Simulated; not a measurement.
## MgSe (P6_3mc): phonon inputs changed

Wanted: the effect of changed and faulty phonon settings on MgSe (P6_3mc).

Main program and level: unnamed code; DFT LDA, scalar-relativistic, plane waves, norm-conserving pseudopotentials.

## Step 1: The structure

The structure is hexagonal, space group P6_3mc (No. 186). The conventional cell has a = 4.175 Å, b = 4.175 Å, c = 6.716 Å, α = 90.00°, β = 90.00°, γ = 120.00°. Nearest to Mg lie 4 Se at 2.54 to 2.55 Å. Nearest to Se lie 4 Mg at 2.54 to 2.55 Å. Farther neighbours and most contacts between anions are not listed.

## Step 2: Linear response at the zone centre

The cell comes from relaxations at this level that are not shown. The zone centre is the only wavevector solved here; it holds the modes that light can see, as far as symmetry allows. The response to a homogeneous field gives the Born charges and the dielectric tensor, and its change with displacement the Raman tensors.

The input, input.yaml:

```yaml
crystal:
  lattice:
    - [4.1747118103, 0.0, 0.0]
    - [-2.0873559051, 3.6154064812, 0.0]
    - [0.0, 0.0, 6.7164525357]
  atoms:
    - { symbol: Mg, position: [0.6666666667, 0.3333333333, 0.497725247] }
    - { symbol: Mg, position: [0.3333333333, 0.6666666667, 0.997725247] }
    - { symbol: Se, position: [0.6666666667, 0.3333333333, 0.877274753] }
    - { symbol: Se, position: [0.3333333333, 0.6666666667, 0.377274753] }
kpoints:
  mp_grid: { grid: [6, 6, 4] }
hamiltonian:
  xc: lda
  pseudopotentials: { kind: nc }
scf:
  occupations: { method: fixed }
output:
  eigenvalues: true
phonons:
  method: dfpt
  dielectric: true
  rigid_motions: translations
  raman: true
```

Run with:

```
$ dft run input.yaml --threads 4 --pin off --max-ram 7168MiB --backend cpu --events-out ev --progress --plain --runs-dir out
```

Log:

```text
Engine: dft, aarch64-unknown-linux-gnu
Pseudopotentials: kind: nc
Pseudopotential: Mg, nc, valence charge 10, recommended cutoff 1142.878222 eV (normal), Mg.nc.paw (PseudoDojo's, or run here from an input of PseudoDojo's: the run reads no file of this project's for it)
Pseudopotential: Se, nc, valence charge 16, recommended cutoff 1170.089609 eV (normal), Se.nc.paw (PseudoDojo's, or run here from an input of PseudoDojo's: the run reads no file of this project's for it)
Functional definition: SPW92
  exchange = slater_x
  correlation = pw_c
Crystal: 4 atoms, lattice volume = 101.373 Å³
Basis set: ecut = 1170.089609 eV, 9211 PW (Γ), exchange–correlation on 96×96×160 points (8 copies of the dense FFT grid, shifted against one another)
Bands: 32, of which v1, the nominal top of the filled ones, is band 26 counted from 1 (25 counted from 0)
Symmetry: 12 space group operations
k-points: 47 of 144 (irreducible under 2 space group operations, time reversal used)
Non-local potential: Mg, projectors of the file, l = 0: 2, l = 1: 2
Non-local potential: Se, projectors of the file, l = 0: 2, l = 1: 2, l = 2: 2
Initial density: superposition of atomic densities (chi_scale 0.1, normalization cell, long waves kept (reshape's long-wave potential 0.00 eV rms))
Initial wavefunctions: pseudopotential atomic-orbital guess
Functional: x = slater, c = lda
SCF iter   1: F=—  HF=-9827.277406 eV  |F-HF|=—  |Δ(HF+E_count)|=         —  Δρ=6.13e-2  dr2=2.29e0  ethr=3.10e-3  ⟨swp⟩=5.0  Hψ=5454  notcnv=0  defer=173
preconditioner: auto → Resta (q_TF=auto, 2.441 Å⁻¹)  ε∞=3.2  [insulator: Δε(μ)=2.344 eV  Ē_g=9.867 eV  n_scr=22 (ndim 8)  ℏωp=14.8 eV  f_vac=0.033  ε∞_Penn≈3.2]
SCF iter   2: F=—  HF=-9826.367537 eV  |F-HF|=—  |Δ(HF+E_count)|=   9.10e-1  Δρ=2.50e-2  dr2=4.80e-1  ethr=3.10e-3  ⟨swp⟩=3.9  Hψ=3282  notcnv=0  defer=185
SCF iter   3: F=—  HF=-9826.161372 eV  |F-HF|=—  |Δ(HF+E_count)|=   2.06e-1  Δρ=5.71e-3  dr2=2.82e-2  ethr=9.23e-4  ⟨swp⟩=3.0  Hψ=2288  notcnv=0  defer=187
SCF iter   4: F=—  HF=-9826.155139 eV  |F-HF|=—  |Δ(HF+E_count)|=   6.23e-3  Δρ=8.42e-4  dr2=5.49e-4  ethr=5.42e-5  ⟨swp⟩=2.7  Hψ=1847  notcnv=0  defer=187
SCF iter   5: F=—  HF=-9826.155330 eV  |F-HF|=—  |Δ(HF+E_count)|=   1.91e-4  Δρ=2.92e-4  dr2=2.74e-5  ethr=1.06e-6  ⟨swp⟩=2.8  Hψ=2695  notcnv=0  defer=187
SCF iter   6: F=—  HF=-9826.155338 eV  |F-HF|=—  |Δ(HF+E_count)|=   8.66e-6  Δρ=4.54e-5  dr2=1.30e-6  ethr=5.26e-8  ⟨swp⟩=2.1  Hψ=2379  notcnv=0  defer=187
SCF iter   7: F=—  HF=-9826.155432 eV  |F-HF|=—  |Δ(HF+E_count)|=   9.38e-5  Δρ=8.62e-6  dr2=4.75e-8  ethr=2.50e-9  ⟨swp⟩=2.0  Hψ=1776  notcnv=0  defer=147
SCF iter   8: F=—  HF=-9826.155432 eV  |F-HF|=—  |Δ(HF+E_count)|=   3.43e-8  Δρ=1.35e-6  dr2=1.74e-9  ethr=9.13e-11  ⟨swp⟩=2.6  Hψ=2191  notcnv=0  defer=149
SCF iter   9: F=—  HF=-9826.155432 eV  |F-HF|=—  |Δ(HF+E_count)|=  5.40e-10  Δρ=4.41e-7  dr2=1.53e-10  ethr=1.00e-12  ⟨swp⟩=16.5  Hψ=11685  notcnv=0
SCF iter  10: F=-9826.155432 eV  HF=-9826.155432 eV  |F-HF|=1.82e-12  |Δ(HF+E_count)|=  3.64e-12  Δρ=1.00e-7  dr2=7.38e-12  ethr=1.00e-12  ⟨swp⟩=7.0  Hψ=7168  notcnv=0
SCF 1 converged in 10 iterations: F = -9826.155432 eV  dr2 = 7.38e-12
DFPT response loops at Γ: preconditioner auto → Resta (q_TF=auto, 2.441 Å⁻¹)  ε∞=4.9 (no band partly filled); β = 1.00, the filter's whole step (`scf.mixing.beta` (0.50) is not read by the response loops at its default; to damp them type it under 1.00, their step now; it binds the ground state too); Broyden in place of MSR1
── the response to a field inside a basis, on 10×10×6 k-points: an SCF that follows is theirs, and a resumed run solves both again ──
Bands: 27, of which v1, the nominal top of the filled ones, is band 26 counted from 1 (25 counted from 0)
k-points: 90
Initial density: handed on by an earlier stage of this run
Initial wavefunctions: pseudopotential atomic-orbital guess (no wavefunctions were taken with the density)
Eigensolver: Dense (90 Hₖ)
SCF iter   1: F=—  HF=-9826.131513 eV  |F-HF|=—  |Δ(HF+E_count)|=         —  Δρ=1.77e-4  dr2=3.85e-6  ethr=1.00e-1
preconditioner: auto → Resta (q_TF=auto, 2.441 Å⁻¹)  ε∞=4.1  [insulator: Δε(μ)=2.660 eV  Ē_g=8.329 eV  n_scr=22 (ndim 8)  ℏωp=14.8 eV  f_vac=0.095  ε∞_Penn≈4.1]
SCF iter   2: F=—  HF=-9826.131513 eV  |F-HF|=—  |Δ(HF+E_count)|=   6.76e-7  Δρ=8.98e-5  dr2=1.10e-6  ethr=7.40e-9
SCF iter   3: F=—  HF=-9826.131514 eV  |F-HF|=—  |Δ(HF+E_count)|=   3.96e-7  Δρ=4.92e-6  dr2=2.14e-8  ethr=2.12e-9
SCF iter   4: F=—  HF=-9826.131514 eV  |F-HF|=—  |Δ(HF+E_count)|=   6.88e-9  Δρ=9.94e-7  dr2=1.10e-9  ethr=4.11e-11
SCF iter   5: F=-9826.131514 eV  HF=-9826.131514 eV  |F-HF|=1.82e-12  |Δ(HF+E_count)|=  3.53e-10  Δρ=2.64e-7  dr2=7.41e-11  ethr=2.12e-12
SCF 1 converged in 5 iterations: F = -9826.131514 eV  dr2 = 7.41e-11
DFPT response loops at Γ: preconditioner auto → Resta (q_TF=auto, 2.441 Å⁻¹)  ε∞=4.7 (no band partly filled); β = 1.00, the filter's whole step (`scf.mixing.beta` (0.50) is not read by the response loops at its default; to damp them type it under 1.00, their step now; it binds the ground state too); Broyden in place of MSR1
DFPT response loops at Γ: mixed as the last ones told, above
WARN: field response: ε∞ stands inside a basis, on 10×10×6 points; the force constants stand on the 6×6×4 k-mesh, whose period is 11.37 times the interband length at k = (0.0000, 0.0000, 0.0000), direct gap 2.530 eV, under 14: take them and everything formed from them as unconverged, and compare with a denser kpoints.mp_grid
SCF converged after 10 iterations
Free energy (F): -9826.155432 eV
Harris-Foulkes:  -9826.155432 eV  (|F-HF|=1.82e-12)
Internal energy: -9826.155432 eV  (E = F + TS)
E sigma→0 (E₀):  -9826.155432 eV
Fermi energy:    4.594952 eV
--- Per-component energies (eV) ---
  E_band       = -1531.108977
  E_kinetic    = 6101.469530
  E_local      = -9258.076071  (includes V_loc(G=0)·N_el)
  E_nonlocal   = -3755.606980
  E_hartree    = 3428.164618
  E_xc         = -1719.327507
  E_vxc        = -1475.224720  (∫ρ·V_xc dr)
  E_ewald      = -4622.779021
  E_smearing   = -0.000000  (= −TS)
  E_closure    = 0.000000  (closes the sum)
  Σ components = -9826.155432   (vs F -9826.155432, Δ=0.00e0)
--- Band table (eV; the first three rows and the last of 47) ---
  k-point 0: bands = [... 22 lower, 4.0359, 4.5043, 4.5043, 4.5950, 7.1250, 8.3854, 11.3117, 11.3117, ... 2 higher]
  k-point 1: bands = [... 22 lower, 4.0999, 4.0999, 4.4308, 4.4308, 7.9373, 8.5307, 11.3002, 11.3002, ... 2 higher]
  k-point 2: bands = [... 22 lower, 4.2605, 4.2605, 4.2605, 4.2605, 8.6760, 8.6760, 11.5083, 11.5083, ... 2 higher]
  k-point 46: bands = [... 22 lower, 2.7501, 3.1767, 3.4649, 3.9499, 8.9912, 9.8190, 10.2316, 10.9413, ... 2 higher]
--- Phonons (Γ-DFPT): 4 representative perturbations + reference, on 47 of 144 k-points (Σ response iterations 16) ---
  k mesh reduced under 2 symmetry operations, with k and −k counted as one. Each operation leaves every solved perturbation unchanged. A smaller set is not considered because the run solves the response to a homogeneous field
  ASR residual: 1.118e-4 → 0.000e0 eV/Å²; symmetrization residual: 3.545e-5 eV/Å²
  ASR residual per site (eV/Å²): 1.12e-4 1.12e-4 7.25e-5 7.25e-5
  Γ frequencies (cm⁻¹): 0.00 0.00 0.00 54.24 54.24 162.99 268.62 277.22 277.22 281.34 281.34 296.77
  ε∞ (high-frequency dielectric tensor):
        4.750460    -0.000000     0.000000
       -0.000000     4.750460    -0.000000
        0.000000    -0.000000     4.888306
  ε⁰ (static dielectric tensor: ions relaxed, cell fixed):
        7.032249    -0.000000     0.000000
       -0.000000     7.032249    -0.000000
        0.000000    -0.000000     7.624693
  ε⁰ − ε∞ (ionic part):
        2.281789    -0.000000     0.000000
       -0.000000     2.281789    -0.000000
        0.000000    -0.000000     2.736387
  softest optical mode at Γ: 54.24 cm⁻¹; the repairs (sum rule, projections) moved no ω² at Γ by more than (2.45 cm⁻¹)²
  Born effective charges Z* (e; rows j = field, columns β = displacement):
    site 0:
         1.85943   -0.00000    0.00000
        -0.00000    1.85943    0.00000
         0.00000    0.00000    1.94420
    site 1:
         1.85943   -0.00000    0.00000
        -0.00000    1.85943   -0.00000
        -0.00000   -0.00000    1.94420
    site 2:
        -1.85943    0.00000   -0.00000
        -0.00000   -1.85943   -0.00000
        -0.00000    0.00000   -1.94420
    site 3:
        -1.85943    0.00000   -0.00000
         0.00000   -1.85943   -0.00000
        -0.00000   -0.00000   -1.94420
  Z* charge neutrality: 2.184e-3 e pre-enforcement
  solved inside a basis spanned on kpoints, on 10×10×6 k-points transformed towards the longest dipole: ε∞ is read to err by 1.3e-2, Z* by 1.7e-2 e (field_mesh: kpoints solves on kpoints); Z* is corrected for what the basis lacks
  Raman tensors (in the event stream and the table raman_tensors.tsv): an entry may err by 6.0e-1 Å², one of the second-order susceptibility by 8.4e-1 pm/V (basis, points and sum rule); their sum over the sites missed zero by 1.579e-4 Å² ahead of its enforcement
  optical modes at Γ without the LO–TO term, one row a degenerate level:
      ω (cm⁻¹)  modes    IR ((D/Å)²/amu)  static Raman (Å⁴/amu)  depolarisation
         54.24      2             0.0000                 0.1680           0.750
        162.99      1             0.0000                 0.0000               —
        268.62      1             9.3845                16.3107           0.683
        277.22      2             0.0000                 5.3853           0.750
        281.34      2            17.1680                 5.4896           0.750
        296.77      1             0.0000                 0.0000               —
  optical modes at Γ + LO–TO along q̂ = [1.0000, 0.0000, 0.0000]:
      ω (cm⁻¹)  modes    IR ((D/Å)²/amu)  static Raman (Å⁴/amu)  depolarisation
         54.24      2             0.0000                 0.1680           0.750
        162.99      1             0.0000                 0.0000               —
        268.62      1             9.3845                16.3107           0.683
        277.22      2             0.0000                 5.3853           0.750
        281.34      1             8.5840                 2.7448           0.750
        296.77      1             0.0000                 0.0000               —
        342.30      1             8.5840                 6.1058           0.750
  optical modes at Γ + LO–TO along q̂ = [0.0000, 1.0000, 0.0000]:
      ω (cm⁻¹)  modes    IR ((D/Å)²/amu)  static Raman (Å⁴/amu)  depolarisation
         54.24      2             0.0000                 0.1680           0.750
        162.99      1             0.0000                 0.0000               —
        268.62      1             9.3845                16.3107           0.683
        277.22      2             0.0000                 5.3853           0.750
        281.34      1             8.5840                 2.7448           0.750
        296.77      1             0.0000                 0.0000               —
        342.30      1             8.5840                 6.1058           0.750
  optical modes at Γ + LO–TO along q̂ = [0.0000, 0.0000, 1.0000]:
      ω (cm⁻¹)  modes    IR ((D/Å)²/amu)  static Raman (Å⁴/amu)  depolarisation
         54.24      2             0.0000                 0.1680           0.750
        162.99      1             0.0000                 0.0000               —
        277.22      2             0.0000                 5.3853           0.750
        281.34      2            17.1680                 5.4896           0.750
        296.77      1             0.0000                 0.0000               —
        335.48      1             9.3845                24.1376           0.735
```

Wall time 30 min (4 threads of Arm Neoverse N1, shared host); peak memory 2.9 GiB.

Numbers from this step:

```
gap on the k-mesh                                       : 2.530 eV
volume per atom                                         : 25.34 Å³
sum-rule residual before enforcement                    : 1.12e-4 eV/Å²
miss of the charge sum rule                             : 0.002184 e
estimated error of the dielectric tensor                : 0.01336
estimated error of the Born charges                     : 0.01726 e
point group                                             : 6mm
highest optical mode at the zone centre (no LO-TO term) : 296.8 cm⁻¹
lowest optical zone-centre mode                         : 54.24 cm⁻¹
mean high-frequency dielectric constant                 : 4.796
largest Born charge (third of the trace)                : 1.888 e
mean static dielectric constant                         : 7.230
top of the zone-centre spectrum with the field          : 342.3 cm⁻¹
```

Without the LO-TO term. Patterns of degenerate modes are one choice out of their space. Modes at Γ, with each element's share of the kinetic energy:

```
mode  frequency (cm⁻¹)  symmetry  Mg %  Se %
   1               0.0  acoustic    24    76
   2               0.0  acoustic    24    76
   3               0.0  acoustic    24    76
   4              54.2        E2    23    77
   5              54.2        E2    23    77
   6             163.0        B1     4    96
   7             268.6        A1    76    24
   8             277.2        E2    77    23
   9             277.2        E2    77    23
  10             281.3        E1    76    24
  11             281.3        E1    76    24
  12             296.8        B1    96     4
```

Displacements in mode 5 (54.2 cm⁻¹), the largest set to 1:
```
Mg1  0.05 -0.98  0.00
Mg2 -0.05  0.98  0.00
Se3 -0.05  1.00  0.00
Se4  0.05 -1.00  0.00
```

Displacements in mode 11 (281.3 cm⁻¹), the largest set to 1:
```
Mg1  0.00  1.00  0.00
Mg2  0.00  1.00  0.00
Se3  0.00 -0.31  0.00
Se4  0.00 -0.31  0.00
```

Before it was imposed, the acoustic sum rule was missed by 1.1e-4 eV/Å² and the charge sum rule by 0.0022 e. Small misses are needed for a sound result but don't prove that mesh and cutoff are converged. The lowest optical mode is real, 54.2 cm⁻¹.

The log warns of the k mesh: “the force constants stand on the 6×6×4 k-mesh, whose period is 11.37 times the interband length at k = (0.0000, 0.0000, 0.0000), direct gap 2.530 eV, under 14: take them and everything formed from them as unconverged”.

## Step 3: Test: a path without a q mesh

The change under test: a path without a q mesh. Against the base run the input also has no field response, no Raman tensors and a cap on SCF iterations.

Changes to input.yaml since step 2:

```diff
@@ -17,2 +17,3 @@
   occupations: { method: fixed }
+  max_iter: 50
 output:
@@ -21,4 +22,2 @@
   method: dfpt
-  dielectric: true
-  rigid_motions: translations
-  raman: true
+  qpath: { path: [[0, 0, 0], [0.5, 0, 0]], npoints: 10 }
```

Log:

```text
Error: invalid value for `phonons.qpath`: set with method: dfpt but no qmesh — the dispersion is interpolated from the force constants that qmesh's solves give; without qmesh the run has at most the zone centre's force constants, and it interpolates nothing from them; set qmesh ([4, 4, 4], say), the mesh of wave vectors that is solved, alongside qpath
```

Elapsed: 0.02 s, on 4 threads; peak memory 0.07 GiB.

The program refused the input before any cycle.

The program's message: “Error: invalid value for `phonons.qpath`: set with method: dfpt but no qmesh — the dispersion is interpolated from the force constants that qmesh's solves give; without qmesh the run has at most the z …”

The fault put into the input: a path without a q mesh.

## Step 4: Results

```
highest optical mode at the zone centre (no LO-TO term), base : 297 cm⁻¹
lowest optical zone-centre mode, base                         : 54.2 cm⁻¹
```

With a path without a q mesh the run was refused at the start: a path without a q mesh. With the field response the log warns that the k mesh is coarse for the force constants too, so the frequencies may not be converged. These are harmonic frequencies at zero temperature: anharmonic shifts, linewidths and thermal expansion are left out.

[Logs are printed without paths, hosts, clocks, repeated set-up lines and the standing remarks that a program may print on its own settings, such as how far it seeks lower states.]

[Hosts, paths, dates, database ids (printed as entryN), source tags and the programs' standing remarks are cut or masked in the printed files.]
